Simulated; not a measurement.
## ZrRu/ZrZn superlattice along [110] (96 atoms): a reference run and its variants

The cell holds 96 atoms: 48 Zr, 40 Ru and 8 Zn. Cell: a = 6.589 Å, b = 9.318 Å, c = 27.559 Å, α = 90.0°, β = 90.0°, γ = 90.0°. It derives from ZrRu and ZrZn. CsCl-type lattice with in-plane constant 3.2945 Å; 5 periods of ZrRu and 1 of ZrZn along [110], 2 x 2 in-plane cells; the two parts stretched along z by 0.9787 and 1.0215; no plane holds both Ru and Zn; every coordinate displaced by a Gaussian of 0.03 Å. Regions: ZrRu, 80 atoms (40 Zr and 40 Ru); ZrZn, 16 atoms (8 Zn and 8 Zr).

Geometry: as in the input.

Reference run: Kohn-Sham DFT, PBE, PAW (set soft_2), plane waves, cutoff 420 eV, k-mesh 3×2×1, fermi-dirac smearing of 0.1 eV.

```
r.m.s. force component                           : 0.3258 eV/Å
pressure                                         : 0.6744 GPa
spacing of highest filled and lowest empty level : 0.0185 eV
SCF cycles                                       : 11
time                                             : 1.8 min on 8 threads of AMD EPYC 9R45, shared host
```

Variants, in no order:
A. functional revPBE
B. support functions low
C. Γ point alone
D. rPW86 exchange with PBE correlation+rVV10
E. support functions medium

Q: Order the variants from the smallest to the largest r.m.s. change of the forces.

E, B, A, D, C.

```
                                     variant  Δ force, r.m.s. (meV/Å)  share of r.m.s. force (%)
                 E. support functions medium                    0.838                      0.257
                    B. support functions low                     1.31                      0.404
                        A. functional revPBE                     5.75                       1.76
D. rPW86 exchange with PBE correlation+rVV10                     47.1                       14.5
                            C. Γ point alone                      158                       48.6
```

[Logs are printed without paths, hosts, clocks, repeated set-up lines and the standing remarks that a program may print on its own settings, such as how far it seeks lower states.]

[Hosts, paths, dates, database ids (printed as entryN), source tags and the programs' standing remarks are cut or masked in the printed files.]
